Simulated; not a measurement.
**FeO (Wuestite): which magnetic order is lowest**

Aim: find out whether FeO (Wuestite) carries moments, and which collinear order costs least.

Calculated with an electronic-structure code; PBEsol with U = 4.5 eV on Fe d; plane-wave spin-polarised DFT, collinear, default PAW files, self-consistent single point.

This is a report of a sequence of runs, with most program output left out.

## (1) Set-up

Symmetry: Fm-3m, No. 225, cubic system. The conventional cell has a = 4.300 Å, b = 4.300 Å, c = 4.300 Å, α = 90.00°, β = 90.00°, γ = 90.00°. Fe has 6 O at 2.15 Å nearest. Nearest to O lie 6 Fe at 2.15 Å. Farther neighbours and most contacts between anions are not listed.

## (2) Run 1 (ferro +)

A self-consistent run from these starting moments shows which magnetic state they lead to.

All moments start parallel, the simplest order.

input.yaml

```yaml
crystal:
  lattice:
    - [0.0, 2.15, 2.15]
    - [2.15, 0.0, 2.15]
    - [2.15, 2.15, 0.0]
  atoms:
    - { symbol: Fe, position: [0.0, 0.0, 0.0], spin: 4.0 }
    - { symbol: O, position: [0.5, 0.5, 0.5] }
magnetization:
  spin_polarized: true
kpoints:
  mp_grid: { grid: [12, 12, 12] }
hamiltonian:
  xc: pbesol
  hubbard: { sites: [{ species: Fe, l: d, u_eff: 4.5 }] }
scf:
  occupations: { method: fermi_dirac, width: 0.1 }
checkpoint:
  write: ground.run
  compress: false
  write_wavefunctions: false
  write_every: 100000
```

Run with:

```
dft run input.yaml --threads 4 --pin off --max-ram 8192MiB --backend cpu --events-out ev --progress --plain --runs-dir out
```

Run time: 42 s. Hardware: 4 threads of Arm Neoverse V1, shared host; peak memory 1.1 GiB.

Site moment by atom:

```
atom  site moment (μB)
 Fe1              3.48
  O2              0.20
```

The run ends ferromagnetic, with moments up to 3.48 μB.

## (3) Start 2: antiferro q=(0,1/2,1/2) +−

Wavevectors q are in fractions of the reciprocal vectors of the first cell as typed.

Now an order with opposed moments, at the same cutoff and smearing.

To compare like with like, the orbital state of the lowest run so far is carried over.

This order needs a doubled cell of 4 atoms.

input.yaml

```yaml
crystal:
  lattice:
    - [0.0, 2.15, 2.15]
    - [4.3, 0.0, 4.3]
    - [4.3, 2.15, 2.15]
  atoms:
    - { symbol: Fe, position: [0.0, 0.0, 0.0], spin: 4.0 }
    - { symbol: Fe, position: [0.0, 0.5, 0.0], spin: -4.0 }
    - { symbol: O, position: [0.5, 0.0, 0.5] }
    - { symbol: O, position: [0.5, 0.5, 0.5] }
magnetization:
  spin_polarized: true
kpoints:
  mp_grid: { grid: [12, 6, 12] }
hamiltonian:
  xc: pbesol
  hubbard:
    occupation_matrices:
      a0_more:
        matrix:
          - [0.9957, 0.0, 0.0, 0.0, 0.0001]
          - [0.0, 0.9978, -0.0002, 0.0001, 0.0002]
          - [0.0, -0.0002, 0.9978, -0.0001, 0.0002]
          - [0.0, 0.0001, -0.0001, 0.9957, 0.0]
          - [0.0001, 0.0002, 0.0002, 0.0, 0.9978]
      a0_less:
        matrix:
          - [0.1084, 0.0026, 0.0026, 0.0, 0.0051]
          - [0.0026, 0.3532, 0.3071, 0.0044, -0.3071]
          - [0.0026, 0.3071, 0.3532, -0.0044, -0.3071]
          - [0.0, 0.0044, -0.0044, 0.1084, 0.0]
          - [0.0051, -0.3071, -0.3071, 0.0, 0.3532]
    sites:
      - { site: 0, l: d, u_eff: 4.5, starting_ns: [{ spin: up, occupation_matrix: a0_more }, { spin: down, occupation_matrix: a0_less }] }
      - { site: 1, l: d, u_eff: 4.5, starting_ns: [{ spin: up, occupation_matrix: a0_less }, { spin: down, occupation_matrix: a0_more }] }
scf:
  occupations: { method: fermi_dirac, width: 0.1 }
  lower_state_search: "off"
checkpoint:
  write: ground.run
  compress: false
  write_wavefunctions: false
  write_every: 100000
```

It took 40 s on 4 threads; peak memory 1 GiB; 2.6 min of CPU time.

Site moment by atom:

```
atom  site moment (μB)
 Fe1              3.46
 Fe2             -3.46
  O3             -0.05
  O4              0.05
```

The run ends antiferromagnetic, with moments up to 3.46 μB, 7.03 meV an atom above the first run in free energy.

## (4) Run 3 (antiferro q=(0,0,1/2) +−)

The density is converged from the given moments; the state reached depends on that start.

The shells start from the occupation matrices of the lowest run so far, in the hope that the orders share one orbital state.

The cell is doubled to 4 atoms to hold this order.

This run holds the same structure in another cell (b 6.081 → 3.041 Å, c 5.266 → 6.081 Å, α 30.0 → 60.0°, β 54.7 → 60.0°).

input.yaml, as its differences from that of step 3:

```diff
@@ -3,9 +3,9 @@
     - [0.0, 2.15, 2.15]
-    - [4.3, 0.0, 4.3]
-    - [4.3, 2.15, 2.15]
+    - [2.15, 0.0, 2.15]
+    - [4.3, 4.3, 0.0]
   atoms:
     - { symbol: Fe, position: [0.0, 0.0, 0.0], spin: 4.0 }
-    - { symbol: Fe, position: [0.0, 0.5, 0.0], spin: -4.0 }
-    - { symbol: O, position: [0.5, 0.0, 0.5] }
-    - { symbol: O, position: [0.5, 0.5, 0.5] }
+    - { symbol: Fe, position: [0.0, 0.0, 0.5], spin: -4.0 }
+    - { symbol: O, position: [0.5, 0.5, 0.25] }
+    - { symbol: O, position: [0.5, 0.5, 0.75] }
 magnetization:
@@ -13,3 +13,3 @@
 kpoints:
-  mp_grid: { grid: [12, 6, 12] }
+  mp_grid: { grid: [12, 12, 6] }
 hamiltonian:
```

It took 2.7 min on 4 threads; peak memory 1.9 GiB; 11 min of CPU time.

Site moment by atom:

```
atom  site moment (μB)
 Fe1              3.42
 Fe2             -3.42
  O3              0.00
  O4              0.00
```

The program warns that the typed orbital occupations were not kept in this run.

The run ends antiferromagnetic, with moments up to 3.42 μB, 25.5 meV an atom below the first run in free energy.

## (5) Start 4: ferro +

The same order again, its shells started from the orbital state of the lowest run.

input.yaml

```yaml
crystal:
  lattice:
    - [0.0, 2.15, 2.15]
    - [2.15, 0.0, 2.15]
    - [2.15, 2.15, 0.0]
  atoms:
    - { symbol: Fe, position: [0.0, 0.0, 0.0], spin: 4.0 }
    - { symbol: O, position: [0.5, 0.5, 0.5] }
magnetization:
  spin_polarized: true
kpoints:
  mp_grid: { grid: [12, 12, 12] }
hamiltonian:
  xc: pbesol
  hubbard:
    occupation_matrices:
      a0_more:
        matrix:
          - [0.993, 0.0001, 0.0001, 0.0, 0.0]
          - [0.0001, 0.9966, -0.0014, 0.0001, -0.0004]
          - [0.0001, -0.0014, 0.9966, -0.0001, -0.0004]
          - [0.0, 0.0001, -0.0001, 0.9933, 0.0]
          - [0.0, -0.0004, -0.0004, 0.0, 0.9969]
      a0_less:
        matrix:
          - [0.1148, -0.0028, -0.0028, 0.0, 0.0097]
          - [-0.0028, 0.5081, 0.4653, -0.0013, 0.0705]
          - [-0.0028, 0.4653, 0.5081, 0.0013, 0.0705]
          - [0.0, -0.0013, 0.0013, 0.1279, 0.0]
          - [0.0097, 0.0705, 0.0705, 0.0, 0.0492]
    sites:
      - { site: 0, l: d, u_eff: 4.5, starting_ns: [{ spin: up, occupation_matrix: a0_more }, { spin: down, occupation_matrix: a0_less }] }
scf:
  occupations: { method: fermi_dirac, width: 0.1 }
  lower_state_search: "off"
checkpoint:
  write: ground.run
  compress: false
  write_wavefunctions: false
  write_every: 100000
```

Elapsed: 24 s, on 4 threads; peak memory 0.55 GiB.

The run ends ferromagnetic, with moments up to 3.47 μB, 6.82 meV an atom above the first run in free energy.

It lies 6.82 meV an atom above the earlier run of this order.

## (6) Order 5, typed as antiferro q=(0,1/2,1/2) +−

The same order again, its shells started from the orbital state of the lowest run.

input.yaml, as its differences from that of step 5:

```diff
@@ -3,6 +3,8 @@
     - [0.0, 2.15, 2.15]
-    - [2.15, 0.0, 2.15]
-    - [2.15, 2.15, 0.0]
+    - [4.3, 0.0, 4.3]
+    - [4.3, 2.15, 2.15]
   atoms:
     - { symbol: Fe, position: [0.0, 0.0, 0.0], spin: 4.0 }
+    - { symbol: Fe, position: [0.0, 0.5, 0.0], spin: -4.0 }
+    - { symbol: O, position: [0.5, 0.0, 0.5] }
     - { symbol: O, position: [0.5, 0.5, 0.5] }
@@ -11,3 +13,3 @@
 kpoints:
-  mp_grid: { grid: [12, 12, 12] }
+  mp_grid: { grid: [12, 6, 12] }
 hamiltonian:
@@ -32,2 +34,3 @@
       - { site: 0, l: d, u_eff: 4.5, starting_ns: [{ spin: up, occupation_matrix: a0_more }, { spin: down, occupation_matrix: a0_less }] }
+      - { site: 1, l: d, u_eff: 4.5, starting_ns: [{ spin: up, occupation_matrix: a0_less }, { spin: down, occupation_matrix: a0_more }] }
 scf:
```

Elapsed: 26 s, on 4 threads; peak memory 1 GiB; 1.7 min of CPU time.

The run ends antiferromagnetic, with moments up to 3.46 μB, 2.80 meV an atom above the first run in free energy.

It lies 4.22 meV an atom below the earlier run of this order.

## (7) The states side by side

Lowest of the starts tried; no proof of the ground state. Ranking, by row:

```
               typed order        final state  order kept  energy over the lowest (meV an atom)  energy (meV a magnetic atom)  largest moment (μB)  net moment (μB a cell)  atoms
  antiferro q=(0,0,1/2) +-  antiferromagnetic         yes                                     0                             0                3.417                       0      4
                   ferro +      ferromagnetic         yes                                 25.49                         50.99                 3.48                       4      2
antiferro q=(0,1/2,1/2) +-  antiferromagnetic         yes                                  28.3                         56.59                3.458                       0      4
```

## (8) Outcome

| Item | Value |
| --- | --- |
| lowest state found | antiferromagnetic (typed antiferro q=(0,0,1/2) +−) |
| largest site moment in that state | 3.42 μB |
| net moment a cell in that state | 0 μB |
| next state | ferromagnetic, 51.0 meV a magnetic atom higher |

In words: Of the runs that finished, the antiferromagnetic state from the start «antiferro q=(0,0,1/2) +−» lies lowest, with moments up to 3.42 μB, 51 meV a magnetic atom below the next, a ferromagnetic state. The moments on Fe change by no more than 2 % between the orders, so they keep their size. Some runs did not keep the orbital occupations they were started from; how far that moves their energies was not tested.

**Limits.** Only 3 distinct collinear end states were compared; further patterns, canted and longer-period orders are not in the ranking. The cell is a database entry; whether it is the phase that this substance takes at low temperature was not checked, so the results belong to this structure alone. The program's own search for lower states was off in the run that this rests on.

[Logs and program files are shortened in this print: banners, set-up blocks, solver, clock and traceback lines can be left out without a mark of their own.]

[Logs are printed without paths, hosts, clocks, repeated set-up lines and the standing remarks that a program may print on its own settings, such as how far it seeks lower states.]

[Hosts, paths, dates, database ids (printed as entryN), source tags and the programs' standing remarks are cut or masked in the printed files.]

[Where a cell is said to come from a database of computed structures, the database is the Materials Project.]
